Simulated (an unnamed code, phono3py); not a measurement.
# SrCl2 (Fm-3m): thermal conductivity with phono3py, part 2 of 5

Wanted: the sensitivity of κ of SrCl2 to the choices of the transport step.

Experimental results on record:
- thermal conductivity 2.3 W/m/K near room temperature (given in “Predicting the lattice thermal conductivity of solids by solving the Boltzmann transport equation: AFLOW - AAPL an automated, accurate and efficient framework”, 2017, arXiv:1611.05481)

phono3py 4.10.0; DFT RPBE, scalar-relativistic, plane waves, PAW; PAW set soft_1; phono3py on the unnamed code's force constants.

So far, κ at 300 K (W/m/K): step 2 (relaxation-time solution) 0.958; step 4 (isotopes none) 0.961; step 5 (q-mesh of the transport sums 3×3×3) 0.510.

### 6. Another q-mesh, third order supercell 2×2×2, supercell 4×4×4 (run 2)

The q-mesh of the transport sums changes, with the same scattering terms.

File phono3py.yaml:

```yaml
phono3py:
  version: "4.10.0"
  frequency_unit_conversion_factor: 15.633302
  symmetry_tolerance: 1.00000e-05

physical_unit:
  atomic_mass: "AMU"
  length: "angstrom"

space_group:
  type: "Fm-3m"
  number: 225
  Hall_symbol: "-F 4 2 3"

primitive_matrix:
- [  1.000000000000000,  0.000000000000000,  0.000000000000000 ]
- [  0.000000000000000,  1.000000000000000,  0.000000000000000 ]
- [  0.000000000000000,  0.000000000000000,  1.000000000000000 ]

supercell_matrix:
- [   2,   0,   0 ]
- [   0,   2,   0 ]
- [   0,   0,   2 ]

# [primitive_cell block left out]
unit_cell:
  lattice:
  - [     0.000000000000000,     3.590910452700000,     3.590910452700000 ] # a
  - [     3.590910452700000,     0.000000000000000,     3.590910452700000 ] # b
  - [     3.590910452700000,     3.590910452700000,     0.000000000000000 ] # c
  points:
  - symbol: Sr # 1
    coordinates: [  0.000000000000000,  0.000000000000000,  0.000000000000000 ]
    mass: 87.620000
    reduced_to: 1
  - symbol: Cl # 2
    coordinates: [  0.250000000000000,  0.250000000000000,  0.250000000000000 ]
    mass: 35.450000
    reduced_to: 2
  - symbol: Cl # 3
    coordinates: [  0.750000000000000,  0.750000000000000,  0.750000000000000 ]
    mass: 35.450000
    reduced_to: 3

# [supercell block left out]
phonon_supercell_matrix:
- [   4,   0,   0 ]
- [   0,   4,   0 ]
- [   0,   0,   4 ]

# [phonon_primitive_cell block left out]
# [phonon_supercell block left out]
nac:
  born_effective_charge:
  - # 1 (Sr)
    - [  2.511665287173259,  0.000000000000000,  0.000000000000000 ]
    - [  0.000000000000000,  2.511665287173259,  0.000000000000000 ]
    - [  0.000000000000000,  0.000000000000000,  2.511665287173259 ]
  - # 2 (Cl)
    - [ -1.255832643586629,  0.000000000000000,  0.000000000000000 ]
    - [  0.000000000000000, -1.255832643586630,  0.000000000000000 ]
    - [  0.000000000000000,  0.000000000000000, -1.255832643586630 ]
  - # 3 (Cl)
    - [ -1.255832643586629,  0.000000000000000,  0.000000000000000 ]
    - [  0.000000000000000, -1.255832643586630,  0.000000000000000 ]
    - [  0.000000000000000,  0.000000000000000, -1.255832643586630 ]
  dielectric_constant:
    - [  2.742667496170113,  0.000000000000000,  0.000000000000000 ]
    - [  0.000000000000000,  2.742667496170113,  0.000000000000000 ]
    - [  0.000000000000000,  0.000000000000000,  2.742667496170113 ]
  unit_conversion_factor: 14.399645
```

Run with:

```sh
> phono3py phono3py.yaml --mesh 5 5 5 --br --isotope --ts 100 300 600
```

Output:

```text
[banner, memory and clock lines left out]
Rust backend (phonors) using rayon (8 threads).
Running in phono3py.load mode.
Spglib version 2.8.0
----------------------------- General settings -----------------------------
Run mode: conductivity-RTA
HDF5 data compression filter: gzip
Crystal structure was read from "phono3py.yaml".
Supercell (dim): [2 2 2]
Phonon supercell (dim-fc2): [4 4 4]
Primitive matrix:
  [1. 0. 0.]
  [0. 1. 0.]
  [0. 0. 1.]
Spacegroup: Fm-3m (225)
Use -v option to watch primitive cell, unit cell, and supercell structures.
[...]
5.136   (   0.000    3.100    3.468)    4.652
   5.542   (  -0.000   -5.405    2.438)    5.929
=================== End of collection of collisions ===================
----------- Thermal conductivity (W/m-k) with tetrahedron method -----------
#  T(K)        xx         yy         zz         yz         xz         xy
  100.0       2.185      2.185      2.185     -0.000     -0.000      0.000
  300.0       0.722      0.722      0.722     -0.000     -0.000      0.000
  600.0       0.361      0.361      0.361     -0.000     -0.000      0.000

Thermal conductivity related properties were written into
"kappa-m555.hdf5".
Summary of calculation was written in "phono3py.yaml".
```

The job ended after 1.6 s (8 threads of Arm Neoverse N1, shared host; peak memory 0.25 GiB; 1.8 s of CPU time).

This mesh is too coarse for the transport sums: κ at 300 K comes out at 0.722 against 0.958 W/(m K) in the base run.

### 7. Another q-mesh, third order supercell 2×2×2, supercell 4×4×4 (run 3)

The q-mesh of the transport sums changes, with the same scattering terms.

phono3py.yaml is that of step 6.

Run with:

```sh
> phono3py phono3py.yaml --mesh 7 7 7 --br --isotope --ts 100 300 600
```

Output:

```text
[banner, memory and clock lines left out]
Rust backend (phonors) using rayon (8 threads).
Running in phono3py.load mode.
Spglib version 2.8.0
----------------------------- General settings -----------------------------
Run mode: conductivity-RTA
HDF5 data compression filter: gzip
Crystal structure was read from "phono3py.yaml".
Supercell (dim): [2 2 2]
Phonon supercell (dim-fc2): [4 4 4]
Primitive matrix:
  [1. 0. 0.]
  [0. 1. 0.]
  [0. 0. 1.]
Spacegroup: Fm-3m (225)
Use -v option to watch primitive cell, unit cell, and supercell structures.
[...]
5.149   (   5.299    4.898   -0.000)    7.216
   5.544   (   2.256   -3.519    0.000)    4.180
=================== End of collection of collisions ===================
----------- Thermal conductivity (W/m-k) with tetrahedron method -----------
#  T(K)        xx         yy         zz         yz         xz         xy
  100.0       2.556      2.556      2.556     -0.000     -0.000      0.000
  300.0       0.850      0.850      0.850     -0.000     -0.000      0.000
  600.0       0.425      0.425      0.425     -0.000     -0.000      0.000

Thermal conductivity related properties were written into
"kappa-m777.hdf5".
Summary of calculation was written in "phono3py.yaml".
```

It took 1.8 s on 8 threads; peak memory 0.25 GiB.

W/m/K. Kappa, by row:

```tsv
T (K)	xx	yy	zz	yz	xz	xy
100	2.556	2.556	2.556	0	0	0
300	0.8496	0.8496	0.8496	0	0	0
600	0.4255	0.4255	0.4255	0	0	0
```

κ at 300 K goes from 0.958 in the base run to 0.850 W/(m K).

### 8. Another q-mesh, third order supercell 2×2×2, supercell 4×4×4 (run 4)

The q-mesh of the transport sums changes, with the same scattering terms.

phono3py.yaml is that of step 7.

Run with:

```sh
> phono3py phono3py.yaml --mesh 11 11 11 --br --isotope --ts 100 300 600
```

Output:

```text
[banner, memory and clock lines left out]
Rust backend (phonors) using rayon (8 threads).
Running in phono3py.load mode.
Spglib version 2.8.0
----------------------------- General settings -----------------------------
Run mode: conductivity-RTA
HDF5 data compression filter: gzip
Crystal structure was read from "phono3py.yaml".
Supercell (dim): [2 2 2]
Phonon supercell (dim-fc2): [4 4 4]
Primitive matrix:
  [1. 0. 0.]
  [0. 1. 0.]
  [0. 0. 1.]
Spacegroup: Fm-3m (225)
Use -v option to watch primitive cell, unit cell, and supercell structures.
[...]
5.194   (   3.172    3.141   -0.000)    4.464
   5.547   (   1.553   -2.458    0.000)    2.907
=================== End of collection of collisions ===================
----------- Thermal conductivity (W/m-k) with tetrahedron method -----------
#  T(K)        xx         yy         zz         yz         xz         xy
  100.0       2.743      2.743      2.743     -0.000     -0.000      0.000
  300.0       0.904      0.904      0.904     -0.000     -0.000      0.000
  600.0       0.452      0.452      0.452     -0.000     -0.000      0.000

Thermal conductivity related properties were written into
"kappa-m111111.hdf5".
Summary of calculation was written in "phono3py.yaml".
```

It took 3.2 s on 8 threads; peak memory 0.25 GiB.

W/m/K. Kappa, by row:

```tsv
T (K)	xx	yy	zz	yz	xz	xy
100	2.743	2.743	2.743	0	0	0
300	0.9042	0.9042	0.9042	0	0	0
600	0.4525	0.4525	0.4525	0	0	0
```

κ at 300 K goes from 0.958 in the base run to 0.904 W/(m K).

### 9. Another q-mesh, third order supercell 2×2×2, supercell 4×4×4 (run 5)

The q-mesh of the transport sums changes, with the same scattering terms.

phono3py.yaml is that of step 8.

Run with:

```sh
> phono3py phono3py.yaml --mesh 13 13 13 --br --isotope --ts 100 300 600
```

Output:

```text
[banner, memory and clock lines left out]
Rust backend (phonors) using rayon (8 threads).
Running in phono3py.load mode.
Spglib version 2.8.0
----------------------------- General settings -----------------------------
Run mode: conductivity-RTA
HDF5 data compression filter: gzip
Crystal structure was read from "phono3py.yaml".
Supercell (dim): [2 2 2]
Phonon supercell (dim-fc2): [4 4 4]
Primitive matrix:
  [1. 0. 0.]
  [0. 1. 0.]
  [0. 0. 1.]
Spacegroup: Fm-3m (225)
Use -v option to watch primitive cell, unit cell, and supercell structures.
[...]
5.206   (   0.000    1.883    1.832)    2.627
   5.547   (   0.000   -2.058    1.428)    2.505
=================== End of collection of collisions ===================
----------- Thermal conductivity (W/m-k) with tetrahedron method -----------
#  T(K)        xx         yy         zz         yz         xz         xy
  100.0       2.825      2.825      2.825     -0.000     -0.000      0.000
  300.0       0.929      0.929      0.929     -0.000     -0.000      0.000
  600.0       0.465      0.465      0.465     -0.000     -0.000      0.000

Thermal conductivity related properties were written into
"kappa-m131313.hdf5".
Summary of calculation was written in "phono3py.yaml".
```

It took 5.4 s on 8 threads; peak memory 0.25 GiB.

W/m/K. Kappa, by row:

```tsv
T (K)	xx	yy	zz	yz	xz	xy
100	2.825	2.825	2.825	0	0	0
300	0.9295	0.9295	0.9295	0	0	0
600	0.4651	0.4651	0.4651	0	0	0
```

κ at 300 K goes from 0.958 in the base run to 0.929 W/(m K).

### 10. Another q-mesh, third order supercell 2×2×2, supercell 4×4×4 (run 6)

The q-mesh of the transport sums changes, with the same scattering terms.

phono3py.yaml is that of step 9.

Run with:

```sh
> phono3py phono3py.yaml --mesh 17 17 17 --br --isotope --ts 100 300 600
```

Output:

```text
[banner, memory and clock lines left out]
Rust backend (phonors) using rayon (8 threads).
Running in phono3py.load mode.
Spglib version 2.8.0
----------------------------- General settings -----------------------------
Run mode: conductivity-RTA
HDF5 data compression filter: gzip
Crystal structure was read from "phono3py.yaml".
Supercell (dim): [2 2 2]
Phonon supercell (dim-fc2): [4 4 4]
Primitive matrix:
  [1. 0. 0.]
  [0. 1. 0.]
  [0. 0. 1.]
Spacegroup: Fm-3m (225)
Use -v option to watch primitive cell, unit cell, and supercell structures.
[...]
5.213   (   0.000    1.527    1.466)    2.117
   5.548   (   0.000   -1.588    1.114)    1.939
=================== End of collection of collisions ===================
----------- Thermal conductivity (W/m-k) with tetrahedron method -----------
#  T(K)        xx         yy         zz         yz         xz         xy
  100.0       2.926      2.926      2.926     -0.000     -0.000      0.000
  300.0       0.964      0.964      0.964     -0.000     -0.000      0.000
  600.0       0.482      0.482      0.482     -0.000     -0.000      0.000

Thermal conductivity related properties were written into
"kappa-m171717.hdf5".
Summary of calculation was written in "phono3py.yaml".
```

Wall time 18 s (8 threads); peak memory 0.25 GiB.

κ at 300 K goes from 0.958 in the base run to 0.964 W/(m K).

### 11. Another q-mesh, third order supercell 2×2×2, supercell 4×4×4 (run 7)

The q-mesh of the transport sums changes, with the same scattering terms.

phono3py.yaml is that of step 10.

Run with:

```sh
> phono3py phono3py.yaml --mesh 23 23 23 --br --isotope --ts 100 300 600
```

Output:

```text
[banner, memory and clock lines left out]
Rust backend (phonors) using rayon (8 threads).
Running in phono3py.load mode.
Spglib version 2.8.0
----------------------------- General settings -----------------------------
Run mode: conductivity-RTA
HDF5 data compression filter: gzip
Crystal structure was read from "phono3py.yaml".
Supercell (dim): [2 2 2]
Phonon supercell (dim-fc2): [4 4 4]
Primitive matrix:
  [1. 0. 0.]
  [0. 1. 0.]
  [0. 0. 1.]
Spacegroup: Fm-3m (225)
Use -v option to watch primitive cell, unit cell, and supercell structures.
[...]
5.216   (   1.386    1.440   -0.000)    1.998
   5.548   (   0.796   -1.216    0.000)    1.453
=================== End of collection of collisions ===================
----------- Thermal conductivity (W/m-k) with tetrahedron method -----------
#  T(K)        xx         yy         zz         yz         xz         xy
  100.0       3.040      3.040      3.040     -0.000     -0.000      0.000
  300.0       1.000      1.000      1.000     -0.000     -0.000      0.000
  600.0       0.500      0.500      0.500     -0.000     -0.000      0.000

Thermal conductivity related properties were written into
"kappa-m232323.hdf5".
Summary of calculation was written in "phono3py.yaml".
```

Elapsed: 89 s, on 8 threads; peak memory 0.25 GiB.

W/m/K. Kappa, by row:

```tsv
T (K)	xx	yy	zz	yz	xz	xy
100	3.04	3.04	3.04	0	0	0
300	1	1	1	0	0	0
600	0.5005	0.5005	0.5005	0	0	0
```

κ at 300 K goes from 0.958 in the base run to 1 W/(m K).

### 12. Another q-mesh, third order supercell 2×2×2, supercell 4×4×4 (run 8)

The q-mesh of the transport sums changes, with the same scattering terms.

phono3py.yaml is that of step 11.

Run with:

```sh
> phono3py phono3py.yaml --mesh 29 29 29 --br --isotope --ts 100 300 600
```

Output:

```text
[banner, memory and clock lines left out]
Rust backend (phonors) using rayon (8 threads).
Running in phono3py.load mode.
Spglib version 2.8.0
----------------------------- General settings -----------------------------
Run mode: conductivity-RTA
HDF5 data compression filter: gzip
Crystal structure was read from "phono3py.yaml".
Supercell (dim): [2 2 2]
Phonon supercell (dim-fc2): [4 4 4]
Primitive matrix:
  [1. 0. 0.]
  [0. 1. 0.]
  [0. 0. 1.]
Spacegroup: Fm-3m (225)
Use -v option to watch primitive cell, unit cell, and supercell structures.
[...]
5.219   (   0.000    0.963    0.913)    1.327
   5.548   (   0.000   -0.944    0.661)    1.152
=================== End of collection of collisions ===================
----------- Thermal conductivity (W/m-k) with tetrahedron method -----------
#  T(K)        xx         yy         zz         yz         xz         xy
  100.0       3.094      3.094      3.094     -0.000     -0.000      0.000
  300.0       1.017      1.017      1.017     -0.000     -0.000      0.000
  600.0       0.509      0.509      0.509     -0.000     -0.000      0.000

Thermal conductivity related properties were written into
"kappa-m292929.hdf5".
Summary of calculation was written in "phono3py.yaml".
```

Wall time 5.5 min (8 threads); peak memory 0.25 GiB; 40 min of CPU time.

κ at 300 K goes from 0.958 in the base run to 1.02 W/(m K).

### 13. Mesh convergence

This step: DFT RPBE, scalar-relativistic, plane waves, PAW; PAW set soft_1 (phono3py 4.10.0).

Series, by row:

```tsv
mesh points along each axis	kappa at 100 K (W/m/K)	kappa at 300 K (W/m/K)	kappa at 600 K (W/m/K)	seconds
3	1.439	0.5097	0.2568	1.56
5	2.185	0.7216	0.3613	1.63
7	2.556	0.8496	0.4255	1.79
11	2.743	0.9042	0.4525	3.2
13	2.825	0.9295	0.4651	5.42
17	2.926	0.9638	0.4823	17.74
23	3.04	1	0.5005	88.54
29	3.094	1.017	0.5088	329
```

### 14. Boundary scattering, third order supercell 2×2×2, supercell 4×4×4

A boundary term v/L is added to each rate, a simple model of grains or a thin sample.

This step: DFT RPBE, scalar-relativistic, plane waves, PAW; PAW set soft_1; phono3py on the unnamed code's force constants (phono3py 4.10.0).

phono3py.yaml is that of step 12.

Run with:

```sh
> phono3py phono3py.yaml --mesh 15 15 15 --br --isotope --boundary-mfp 0.03 --ts 50 100 150 200 300 400 500 600 800
```

Output:

```text
[banner, memory and clock lines left out]
Rust backend (phonors) using rayon (8 threads).
Running in phono3py.load mode.
Spglib version 2.8.0
----------------------------- General settings -----------------------------
Run mode: conductivity-RTA
HDF5 data compression filter: gzip
Crystal structure was read from "phono3py.yaml".
Supercell (dim): [2 2 2]
Phonon supercell (dim-fc2): [4 4 4]
Primitive matrix:
  [1. 0. 0.]
  [0. 1. 0.]
  [0. 0. 1.]
Spacegroup: Fm-3m (225)
Use -v option to watch primitive cell, unit cell, and supercell structures.
NAC parameters were read from "phono3py.yaml".
fc3 was read from "fc3.hdf5".
fc2 was read from "fc2.hdf5".
----------------------------- Force constants ------------------------------
Max drift of fc3: -0.00000000 (xzx) -0.00000000 (xzx) -0.00000000 (xxz)
Max drift of fc2: 0.00000000 (xx) 0.00000000 (xx)
--------------------------- Calculation settings ---------------------------
Non-analytical term correction (NAC): True
NAC unit conversion factor:  14.39964
BZ integration: Tetrahedron-method
Temperature:  50.0  100.0  150.0  200.0  300.0 ... 800.0
Cutoff frequency: 0.01
Mesh sampling: [ 15 15 15 ]
Generating grid system ... [ 15 15 15 ]
fc3-r2q-transformation over three atoms: True
--------------------------- Phonon calculations ----------------------------
  PRB 50, 13035(R) (1994), PRB 55, 10355 (1997)
  G-cutoff distance: 0.92, Number of G-points: 307, Lambda: 0.16
Running harmonic phonon calculations...
-------------------- Lattice thermal conductivity (RTA) --------------------
Running heat capacity calculations...
Running velocity calculations...
Running isotope scattering calculations with tetrahedron method...
======================= Grid point 0 (1/120) =======================
q-point: ( 0.00  0.00  0.00)
Boundary mean free path (micrometer): 0.03000
Mass variance parameters: 6.10e-05 5.83e-04 5.83e-04
Number of triplets: 120
Frequency     group velocity (x, y, z)     |gv|
  -0.000   (   0.000    0.000    0.000)    0.000
  -0.000   (   0.000    0.000    0.000)    0.000
   0.000   (   0.000    0.000    0.000)    0.000
   3.208   (   0.000    0.000    0.000)    0.000
   3.208   (   0.000    0.000    0.000)    0.000
   3.208   (   0.000    0.000    0.000)    0.000
   4.769   (   0.000    0.000    0.000)    0.000
   4.769   (   0.000    0.000    0.000)    0.000
   4.769   (   0.000    0.000    0.000)    0.000
======================= Grid point 1 (2/120) =======================
q-point: ( 0.07  0.00  0.00)
Boundary mean free path (micrometer): 0.03000
Mass variance parameters: 6.10e-05 5.83e-04 5.83e-04
Number of triplets: 344
Frequency     group velocity (x, y, z)     |gv|
   0.389   ( -13.796   13.796   13.796)   23.896
   0.389   ( -13.796   13.796   13.796)   23.896
   0.583   ( -20.708   20.708   20.708)   35.867
   3.218   (  -0.678    0.678    0.678)    1.173
   3.218   (  -0.678    0.678    0.678)    1.173
   4.753   (   1.119   -1.119   -1.119)    1.938
   4.753   (   1.119   -1.119   -1.119)    1.938
[...]
[117 grid points left out]
======================= Grid point 802 (120/120) =======================
q-point: (-0.27  0.47  0.20)
Boundary mean free path (micrometer): 0.03000
Mass variance parameters: 6.10e-05 5.83e-04 5.83e-04
Number of triplets: 904
Frequency     group velocity (x, y, z)     |gv|
[...]
1.920   ( -12.707   -7.219    0.000)   14.614
   2.028   (   2.015    0.351   -0.000)    2.045
   2.976   (  -0.748   21.496   -0.000)   21.509
   3.165   (   1.474  -19.847    0.000)   19.902
   3.831   (   0.667   26.878   -0.000)   26.886
   4.090   (  -2.202  -25.456    0.000)   25.551
   5.207   (   2.228    2.268   -0.000)    3.179
   5.548   (   1.182   -1.844    0.000)    2.191
=================== End of collection of collisions ===================
----------- Thermal conductivity (W/m-k) with tetrahedron method -----------
#  T(K)        xx         yy         zz         yz         xz         xy
   50.0       2.617      2.617      2.617     -0.000     -0.000      0.000
  100.0       1.862      1.862      1.862     -0.000     -0.000      0.000
  150.0       1.390      1.390      1.390     -0.000     -0.000      0.000
  200.0       1.106      1.106      1.106     -0.000     -0.000      0.000
  300.0       0.787      0.787      0.787     -0.000     -0.000      0.000
  400.0       0.612      0.612      0.612     -0.000     -0.000      0.000
  500.0       0.502      0.502      0.502     -0.000     -0.000      0.000
  600.0       0.425      0.425      0.425     -0.000     -0.000      0.000
  800.0       0.327      0.327      0.327     -0.000     -0.000      0.000

Thermal conductivity related properties were written into
"kappa-m151515.hdf5".
Summary of calculation was written in "phono3py.yaml".
```

It took 9.9 s on 8 threads; peak memory 0.25 GiB; 59 s of CPU time.

Numbers from this step:

| Property | Result |
| --- | --- |
| κ at 300 K | 0.7867 W/m/K |
| κ xx, yy, zz at 300 K | 0.7867, 0.7867, 0.7867 W/m/K |

W/m/K. Kappa, by row:

```tsv
T (K)	xx	yy	zz	yz	xz	xy
50	2.617	2.617	2.617	0	0	0
100	1.862	1.862	1.862	0	0	0
150	1.39	1.39	1.39	0	0	0
200	1.106	1.106	1.106	0	0	0
300	0.7867	0.7867	0.7867	0	0	0
400	0.612	0.612	0.612	0	0	0
500	0.5016	0.5016	0.5016	0	0	0
600	0.4253	0.4253	0.4253	0	0	0
800	0.3267	0.3267	0.3267	0	0	0
```

κ at 300 K goes from 0.958 in the base run to 0.787 W/(m K).

(Part 2 of 5 ends here.)

[Logs are printed without paths, hosts, clocks, repeated set-up lines and the standing remarks that a program may print on its own settings, such as how far it seeks lower states.]

[Hosts, paths, dates, database ids (printed as entryN), source tags and the programs' standing remarks are cut or masked in the printed files.]

[A step with changed settings may run another functional than the one named; its input shows which.]

[Pressures of single members of a volume series are the stress at the run's cutoff; with an incomplete basis they can lie off −dE/dV of the same runs, and they are not shown converged.]
